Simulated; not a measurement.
# ZrB (Fm-3m): cost and accuracy of phonon frequencies, part 2 of 2

Aim: how much do the phonons of ZrB (Fm-3m) hang on the functional and the potentials, and what does each cost?

DFT PBEsol, scalar-relativistic, plane waves, PAW (the session's first sound run).

So far. Step 8 (Relaxation at the next level, cutoff 420 eV, level PBE …): The volume is 14.74 Å³/atom, +2.6 % against the base level. Step 9 (Phonons at this level, cutoff 420 eV, task phonons by …): The highest optical mode at the zone centre (no LO-TO term) is 423.6 cm⁻¹, -17.2 cm⁻¹ against the base run, at a volume +2.6 % from the base. Acoustic zeros apart, the lowest mode solved is real, 157 cm⁻¹.

### Step 10. Relaxation at the next level, cutoff 420 eV, level RPBE, PAW

RPBE binds more weakly than PBE, so it marks the soft end of the GGA family. The cell is relaxed at this level first, starting from the base cell; the level goes from PBEsol, PAW to RPBE, PAW.

This step: DFT RPBE, scalar-relativistic, plane waves, PAW.

input.yaml reads:

```yaml
crystal:
  lattice:
    - [0.0, 2.4311025593, 2.4311025593]
    - [2.4311025593, 0.0, 2.4311025593]
    - [2.4311025593, 2.4311025593, 0.0]
  atoms:
    - { symbol: Zr, position: [0.0, 0.0, 0.0] }
    - { symbol: B, position: [0.5, 0.5, 0.5] }
kpoints:
  mp_grid: { grid: [16, 16, 16] }
hamiltonian:
  xc: rpbe
scf:
  occupations: { method: methfessel_paxton, width: 0.15 }
output:
  forces: true
  stress: true
  eigenvalues: true
relax:
  adjacent_minimum: "off"
  f_tol: 0.001
  max_steps: 60
  cell: { stress_tol: 0.01 }
```

The run is started by

```sh
$ dft run input.yaml --threads 4 --pin off --max-ram 7168MiB --backend cpu --events-out ev --progress --plain --runs-dir out
```

The job ended after 2.9 s (4 threads of AMD EPYC 9R45, shared host; peak memory 0.45 GiB; 9.7 s of CPU time).

Relaxation path:

| step | energy less that of the first step (eV) | largest force component (eV/Å) | pressure (GPa) | volume (Å³) |
| --- | --- | --- | --- | --- |
| 1 | 0.0000 | 0.0000 | 7.08 | 28.74 |
| 2 | -0.0016 | 0.0000 | -5.83 | 31.24 |
| 3 | -0.0258 | 0.0000 | -0.38 | 30.06 |
| 4 | -0.0259 | 0.0000 | 0.02 | 29.98 |
| 5 | -0.0259 | 0.0000 | 0.00 | 29.98 |
| 6* | -0.0267 | 0.0000 | 0.03 | 29.98 |
| 7 | -0.0267 | 0.0000 | 0.00 | 29.99 |
| 8* | -0.0267 | 0.0000 | 0.00 | 29.99 |

Relaxation steps marked * repeat the geometry before them on a plane-wave basis chosen anew for their cell, so energy and pressure can jump there.

The run keeps the 48 symmetry operations that it works with, so distortions that break them were not tested.

| conventional cell, symmetrised | before | after | change |
| --- | --- | --- | --- |
| a (Å) | 4.862 | 4.932 | +1.4 % |
| b (Å) | 4.862 | 4.932 | +1.4 % |
| c (Å) | 4.862 | 4.932 | +1.4 % |
| volume (Å³/atom) | 14.37 | 14.99 | +4.3 % |

The relaxed structure:

```xyz
2
Lattice="0.0000 2.4658 2.4658 2.4658 0.0000 2.4658 2.4658 2.4658 0.0000" Properties=species:S:1:pos:R:3 pbc="T T T"
Zr    0.0000    0.0000    0.0000
B     2.4658    2.4658    2.4658
```

The volume is 14.99 Å³/atom, +4.3 % against the base level.

The cell grew by 4.3 % in volume.

### Step 11. Phonons at this level, cutoff 420 eV, task phonons by linear response (run 4)

input.yaml reads:

```yaml
crystal:
  lattice:
    - [0.0, 2.465843179, 2.465843179]
    - [2.465843179, 0.0, 2.465843179]
    - [2.465843179, 2.465843179, 0.0]
  atoms:
    - { symbol: Zr, position: [0.0, 0.0, 0.0] }
    - { symbol: B, position: [0.5, 0.5, 0.5] }
kpoints:
  mp_grid: { grid: [16, 16, 16] }
hamiltonian:
  xc: rpbe
scf:
  occupations: { method: methfessel_paxton, width: 0.15 }
output:
  eigenvalues: true
phonons:
  method: dfpt
  qmesh: [2, 2, 2]
  temperatures: { t_max: 1000, t_step: 50 }
  qpath:
    path:
      - [[0.0, 0.0, 0.0], [0.5, 0.0, 0.5], [0.625, 0.25, 0.625]]
      - [[0.375, 0.375, 0.75], [0.0, 0.0, 0.0], [0.5, 0.5, 0.5], [0.5, 0.25, 0.75], [0.5, 0.0, 0.5]]
    npoints: 10
```

Run time: 15 s. Hardware: 4 threads; peak memory 1.3 GiB.

The highest optical mode at the zone centre (no LO-TO term) is 416.3 cm⁻¹, -24.4 cm⁻¹ against the base run, at a volume +4.3 % from the base. Acoustic zeros apart, the lowest mode solved is real, 156 cm⁻¹.

### Step 12. Relaxation at the next level, cutoff 500 eV, level r2SCAN+rVV10, PAW

The meta-GGA r2SCAN uses the kinetic energy density and often gives cells nearer experiment than a GGA. The rVV10 kernel adds long-range dispersion to the meta-GGA, which matters where layers or molecules are weakly bound. The cell is relaxed at this level first, starting from the base cell; the level goes from PBEsol, PAW to r2SCAN+rVV10, PAW, with a cutoff of 500 eV. More than one thing changes, so a shift can't be laid on one alone.

This step: DFT r2SCAN+rVV10, scalar-relativistic, plane waves, PAW.

input.yaml reads:

```yaml
crystal:
  lattice:
    - [0.0, 2.4311025593, 2.4311025593]
    - [2.4311025593, 0.0, 2.4311025593]
    - [2.4311025593, 2.4311025593, 0.0]
  atoms:
    - { symbol: Zr, position: [0.0, 0.0, 0.0] }
    - { symbol: B, position: [0.5, 0.5, 0.5] }
kpoints:
  mp_grid: { grid: [16, 16, 16] }
hamiltonian:
  xc: r2scan
  dispersion: rvv10
scf:
  occupations: { method: methfessel_paxton, width: 0.15 }
output:
  forces: true
  stress: true
  eigenvalues: true
relax:
  adjacent_minimum: "off"
  f_tol: 0.001
  max_steps: 60
  cell: { stress_tol: 0.01 }
```

It took 5.1 s on 4 threads; peak memory 0.61 GiB; 18 s of CPU time.

Relaxation path:

| step | energy less that of the first step (eV) | largest force component (eV/Å) | pressure (GPa) | volume (Å³) |
| --- | --- | --- | --- | --- |
| 1 | 0.0000 | 0.0000 | 4.32 | 28.74 |
| 2 | 0.0015 | 0.0000 | -4.14 | 30.25 |
| 3 | -0.0093 | 0.0000 | 0.06 | 29.45 |
| 4 | -0.0093 | 0.0000 | 0.00 | 29.46 |
| 5* | -0.0096 | 0.0000 | 0.01 | 29.46 |

Relaxation steps marked * repeat the geometry before them on a plane-wave basis chosen anew for their cell, so energy and pressure can jump there. Relaxation step 2 was tried and not accepted.

Forces are held to the 48 operations that the run works with; a distortion that breaks them can't arise in this run.

| conventional cell, symmetrised | before | after | change |
| --- | --- | --- | --- |
| a (Å) | 4.862 | 4.903 | +0.8 % |
| b (Å) | 4.862 | 4.903 | +0.8 % |
| c (Å) | 4.862 | 4.903 | +0.8 % |
| volume (Å³/atom) | 14.37 | 14.73 | +2.5 % |

The relaxed structure:

```xyz
2
Lattice="0.0000 2.4514 2.4514 2.4514 0.0000 2.4514 2.4514 2.4514 0.0000" Properties=species:S:1:pos:R:3 pbc="T T T"
Zr    0.0000    0.0000    0.0000
B     2.4514    2.4514    2.4514
```

The volume is 14.73 Å³/atom, +2.5 % against the base level.

### Step 13. Phonons at this level, cutoff 500 eV, task phonons by finite displacements

Phonons at this level's own cell. They come from finite displacements.

input.yaml, the sections that differ from step 12:

```yaml
crystal:
  lattice:
    - [0.0, 2.4513905811, 2.4513905811]
    - [2.4513905811, 0.0, 2.4513905811]
    - [2.4513905811, 2.4513905811, 0.0]
  atoms:
    - { symbol: Zr, position: [0.0, 0.0, 0.0] }
    - { symbol: B, position: [0.5, 0.5, 0.5] }
output:
  eigenvalues: true
phonons:
  method: fd
  qmesh: [2, 2, 2]
  temperatures: { t_max: 1000, t_step: 50 }
  qpath:
    path:
      - [[0.0, 0.0, 0.0], [0.5, 0.0, 0.5], [0.625, 0.25, 0.625]]
      - [[0.375, 0.375, 0.75], [0.0, 0.0, 0.0], [0.5, 0.5, 0.5], [0.5, 0.25, 0.75], [0.5, 0.0, 0.5]]
    npoints: 10
# kpoints, hamiltonian, scf: as in step 12
# relax: removed
```

The job ended after 62 s (4 threads; peak memory 1.3 GiB).

The highest optical mode at the zone centre (no LO-TO term) is 424.5 cm⁻¹, -16.2 cm⁻¹ against the base run, at a volume +2.5 % from the base. Acoustic zeros apart, the lowest mode solved is real, 163 cm⁻¹.

### Step 14. Relaxation at the next level, cutoff 420 eV, level PBE+D3(BJ), PAW

PBE is the common GGA; it tends to give cells a little large. A dispersion correction is added, which pulls weakly bound parts together and so changes the cell and the soft modes. The cell is relaxed at this level first, starting from the base cell; the level goes from PBEsol, PAW to PBE+D3(BJ), PAW. More than one thing changes, so a shift can't be laid on one alone.

This step: DFT PBE+D3(BJ), scalar-relativistic, plane waves, PAW.

input.yaml reads:

```yaml
crystal:
  lattice:
    - [0.0, 2.4311025593, 2.4311025593]
    - [2.4311025593, 0.0, 2.4311025593]
    - [2.4311025593, 2.4311025593, 0.0]
  atoms:
    - { symbol: Zr, position: [0.0, 0.0, 0.0] }
    - { symbol: B, position: [0.5, 0.5, 0.5] }
kpoints:
  mp_grid: { grid: [16, 16, 16] }
hamiltonian:
  xc: pbe
  dispersion: d3bj
scf:
  occupations: { method: methfessel_paxton, width: 0.15 }
output:
  forces: true
  stress: true
  eigenvalues: true
relax:
  adjacent_minimum: "off"
  f_tol: 0.001
  max_steps: 60
  cell: { stress_tol: 0.01 }
```

The job ended after 1.3 s (4 threads; peak memory 0.45 GiB; 4.5 s of CPU time).

The volume is 14.35 Å³/atom, -0.1 % against the base level.

### Step 15. Phonons at this level, cutoff 420 eV, task phonons by linear response (run 5)

input.yaml, the sections that differ from step 14:

```yaml
crystal:
  lattice:
    - [0.0, 2.4300818428, 2.4300818428]
    - [2.4300818428, 0.0, 2.4300818428]
    - [2.4300818428, 2.4300818428, 0.0]
  atoms:
    - { symbol: Zr, position: [0.0, 0.0, 0.0] }
    - { symbol: B, position: [0.5, 0.5, 0.5] }
output:
  eigenvalues: true
phonons:
  method: dfpt
  qmesh: [2, 2, 2]
  temperatures: { t_max: 1000, t_step: 50 }
  qpath:
    path:
      - [[0.0, 0.0, 0.0], [0.5, 0.0, 0.5], [0.625, 0.25, 0.625]]
      - [[0.375, 0.375, 0.75], [0.0, 0.0, 0.0], [0.5, 0.5, 0.5], [0.5, 0.25, 0.75], [0.5, 0.0, 0.5]]
    npoints: 10
# kpoints, hamiltonian, scf: as in step 14
# relax: removed
```

Run time: 14 s. Hardware: 4 threads; peak memory 1.2 GiB.

Patterns of degenerate modes are one choice out of their space. The modes at Γ (shares of kinetic energy by element, %):

| mode | frequency (cm⁻¹) | symmetry | Zr % | B % |
| --- | --- | --- | --- | --- |
| 1 | 0.0 | acoustic | 89 | 11 |
| 2 | 0.0 | acoustic | 89 | 11 |
| 3 | 0.0 | acoustic | 89 | 11 |
| 4 | 441.1 | T1u | 11 | 89 |
| 5 | 441.1 | T1u | 11 | 89 |
| 6 | 441.1 | T1u | 11 | 89 |

The highest optical mode at the zone centre (no LO-TO term) is 441.1 cm⁻¹, +0.4 cm⁻¹ against the base run, at a volume -0.1 % from the base. Acoustic zeros apart, the lowest mode solved is real, 157 cm⁻¹.

### Step 16. Side by side

Times are for 4 threads of AMD EPYC 9R45, shared host. The runs compared:

| no. | level | highest optical mode at the zone centre (no LO-TO term) (cm⁻¹) | volume per atom (Å³) | time | memory (GiB) |
| --- | --- | --- | --- | --- | --- |
| 1 | PBEsol, PAW | 440.8 | 14.37 | 15 s | 1.2 |
| 2 | LDA, PAW | 443.4 | 14.09 | 15 s | 1.2 |
| 3 | PBE, PAW | 423.6 | 14.74 | 14 s | 1.3 |
| 4 | RPBE, PAW | 416.3 | 14.99 | 15 s | 1.3 |
| 5 | r2SCAN+rVV10, PAW | 424.5 | 14.73 | 62 s | 1.3 |
| 6 | PBE+D3(BJ), PAW | 441.1 | 14.35 | 14 s | 1.2 |

The runs together. The phonon density of states by wavenumber; read off at these points; values in 1/cm⁻¹/cell:

| wavenumber (cm⁻¹) | PBEsol, PAW | LDA, PAW | PBE, PAW | RPBE, PAW | r2SCAN+rVV10, PAW | PBE+D3(BJ), PAW |
| --- | --- | --- | --- | --- | --- | --- |
| 25.0 | 1.7e-4 | 1.6e-4 | 1.8e-4 | 2.0e-4 | 1.8e-4 | 1.6e-4 |
| 50.0 | 8.0e-4 | 7.6e-4 | 8.4e-4 | 8.8e-4 | 8.3e-4 | 7.7e-4 |
| 75.0 | 0.00198 | 0.00188 | 0.00209 | 0.00221 | 0.00204 | 0.00192 |
| 100.0 | 0.00404 | 0.00383 | 0.00429 | 0.00456 | 0.00413 | 0.0039 |
| 125.0 | 0.00769 | 0.00726 | 0.0083 | 0.00892 | 0.00778 | 0.00741 |
| 150.0 | 0.0162 | 0.0152 | 0.0180 | 0.0198 | 0.0157 | 0.0154 |
| 175.0 | 0.0316 | 0.0291 | 0.0383 | 0.0445 | 0.0362 | 0.0302 |
| 187.5 | 0.0462 | 0.0389 | 0.0658 | 0.0891 | 0.0614 | 0.0413 |
| 192.5 | 0.0530 | 0.0475 | 0.0911 | 0.0461 | 0.0813 | 0.0497 |
| 200.0 | 0.0722 | 0.0744 | 0.0338 | 0.0247 | 0.0449 | 0.0744 |
| 225.0 | 0 | 1.2e-4 | 0 | 0 | 1.9e-4 | 1.3e-4 |
| 250.0 | 0 | 0 | 0 | 0 | 0 | 0 |
| 275.0 | 0 | 0 | 0 | 0 | 0 | 0 |
| 300.0 | 0 | 0 | 0 | 0 | 0 | 0 |
| 325.0 | 0 | 0 | 0 | 0 | 0 | 0 |
| 350.0 | 0 | 0 | 0 | 0 | 0 | 0 |
| 375.0 | 0 | 0 | 0 | 0 | 0 | 0 |
| 400.0 | 0 | 0 | 0 | 0.00844 | 0 | 0 |
| 407.5 | 0 | 0 | 0.00457 | 0.112 | 4.0e-4 | 0 |
| 417.5 | 3.4e-4 | 0 | 0.0924 | 0.0586 | 0.0826 | 0 |
| 425.0 | 0.0535 | 0.0142 | 0.0605 | 0.0329 | 0.0604 | 0.0288 |
| 432.5 | 0.0684 | 0.0898 | 0.0330 | 0.0287 | 0.0313 | 0.0877 |
| 437.5 | 0.0808 | 0.0738 | 0.0304 | 0.0274 | 0.0287 | 0.0795 |
| 450.0 | 0.0364 | 0.0370 | 0.0265 | 0.0276 | 0.0255 | 0.0348 |
| 475.0 | 0.0211 | 0.0272 | 0.0147 | 0.0111 | 0.0170 | 0.0292 |
| 500.0 | 0.00894 | 0.0107 | 0.00619 | 0.00436 | 0.00708 | 0.0103 |
| 525.0 | 0.0037 | 0.00506 | - | - | 0.0022 | 0.00464 |

The runs together, line C_V. C_V against temperature; values in J/mol-atom/K:

| temperature (K) | PBEsol, PAW | LDA, PAW | PBE, PAW | RPBE, PAW | r2SCAN+rVV10, PAW | PBE+D3(BJ), PAW |
| --- | --- | --- | --- | --- | --- | --- |
| 0 | 0 | 0 | 0 | 0 | 0 | 0 |
| 50 | 2.38 | 2.29 | 2.52 | 2.63 | 2.43 | 2.32 |
| 100 | 8.35 | 8.21 | 8.63 | 8.82 | 8.51 | 8.26 |
| 150 | 13.0 | 12.9 | 13.4 | 13.6 | 13.3 | 12.9 |
| 200 | 16.4 | 16.3 | 16.7 | 16.9 | 16.7 | 16.3 |
| 250 | 18.7 | 18.6 | 19.0 | 19.2 | 18.9 | 18.7 |
| 300 | 20.3 | 20.2 | 20.5 | 20.6 | 20.4 | 20.2 |
| 350 | 21.4 | 21.3 | 21.5 | 21.6 | 21.5 | 21.3 |
| 400 | 22.1 | 22.0 | 22.2 | 22.3 | 22.2 | 22.1 |
| 450 | 22.6 | 22.6 | 22.8 | 22.8 | 22.7 | 22.6 |
| 500 | 23.0 | 23.0 | 23.1 | 23.2 | 23.1 | 23.0 |
| 550 | 23.4 | 23.3 | 23.4 | 23.5 | 23.4 | 23.3 |
| 600 | 23.6 | 23.6 | 23.7 | 23.7 | 23.7 | 23.6 |
| 650 | 23.8 | 23.8 | 23.8 | 23.9 | 23.8 | 23.8 |
| 700 | 23.9 | 23.9 | 24.0 | 24.0 | 24.0 | 23.9 |
| 750 | 24.1 | 24.0 | 24.1 | 24.1 | 24.1 | 24.1 |
| 800 | 24.2 | 24.2 | 24.2 | 24.2 | 24.2 | 24.2 |
| 850 | 24.3 | 24.2 | 24.3 | 24.3 | 24.3 | 24.2 |
| 900 | 24.3 | 24.3 | 24.4 | 24.4 | 24.4 | 24.3 |
| 950 | 24.4 | 24.4 | 24.4 | 24.4 | 24.4 | 24.4 |
| 1000 | 24.4 | 24.4 | 24.5 | 24.5 | 24.5 | 24.4 |

### Step 17. The ladder

All rungs together, with their cost.

Cost is the CPU time of the rung's last relaxation and its phonon run, which differ in method or in what they compute, so the costs are not like for like. Ladder, by row:

| level | volume (Å³/atom) | gap on mesh (eV) | highest optical mode at Γ (cm⁻¹) | lowest solved mode, acoustic zeros apart (cm⁻¹) | highest frequency (cm⁻¹) | zero-point energy (eV/cell) | mean ε∞ | core-minutes |
| --- | --- | --- | --- | --- | --- | --- | --- | --- |
| PBEsol, PAW | 14.37 | 0 | 440.8 | 156.4 | 537.1 | 0.1167 | – | 1 |
| LDA, PAW | 14.09 | 0 | 443.4 | 156.8 | 545.7 | 0.1181 | – | 1 |
| PBE, PAW | 14.74 | 0 | 423.6 | 156.7 | 522.3 | 0.1135 | – | 1 |
| RPBE, PAW | 14.99 | 0 | 416.3 | 156 | 512.9 | 0.1115 | – | 1.1 |
| r2SCAN+rVV10, PAW | 14.73 | 0 | 424.5 | 162.6 | 531.1 | 0.1144 | – | 4.3 |
| PBE+D3(BJ), PAW | 14.35 | 0 | 441.1 | 157.2 | 542 | 0.1176 | – | 0.9 |

### Step 18. Outcome

| Property | Result |
| --- | --- |
| highest optical mode at the zone centre (no LO-TO term), PBEsol, PAW | 441 cm⁻¹ |
| highest optical mode at the zone centre (no LO-TO term), LDA, PAW | 443 cm⁻¹ |
| highest optical mode at the zone centre (no LO-TO term), PBE, PAW | 424 cm⁻¹ |
| highest optical mode at the zone centre (no LO-TO term), RPBE, PAW | 416 cm⁻¹ |
| highest optical mode at the zone centre (no LO-TO term), r2SCAN+rVV10, PAW | 424 cm⁻¹ |
| highest optical mode at the zone centre (no LO-TO term), PBE+D3(BJ), PAW | 441 cm⁻¹ |

Across the rungs the highest optical mode at the zone centre (no LO-TO term) spans 416 cm⁻¹ (RPBE, PAW) to 443 cm⁻¹ (LDA, PAW), a spread of 6.2 % of the base value, while the cell spans 14.09 (LDA, PAW) to 14.99 Å³/atom (RPBE, PAW). Rung by rung, a larger cell goes with a softer mode, which suggests that volume drives much of the spread. The phonon runs cost from 50 s (PBE+D3(BJ), PAW) to 4 min (r2SCAN+rVV10, PAW) of CPU time. The rungs differ in method, mesh or in what they compute (field response, Raman tensors), so these times are not like for like. With no gap, or one that is small against the smearing, the frequencies hang on the k mesh and the smearing, most of all near Kohn anomalies. The phonon runs are without spin polarisation, although the cell has an odd electron count. In the phonons the program treats the change of the C6 weights of the dispersion term with coordination only in part. These are harmonic frequencies at zero temperature: anharmonic shifts, linewidths and thermal expansion are left out.

[Logs are printed without paths, hosts, clocks, repeated set-up lines and the standing remarks that a program may print on its own settings, such as how far it seeks lower states.]

[Hosts, paths, dates, database ids (printed as entryN), source tags and the programs' standing remarks are cut or masked in the printed files.]
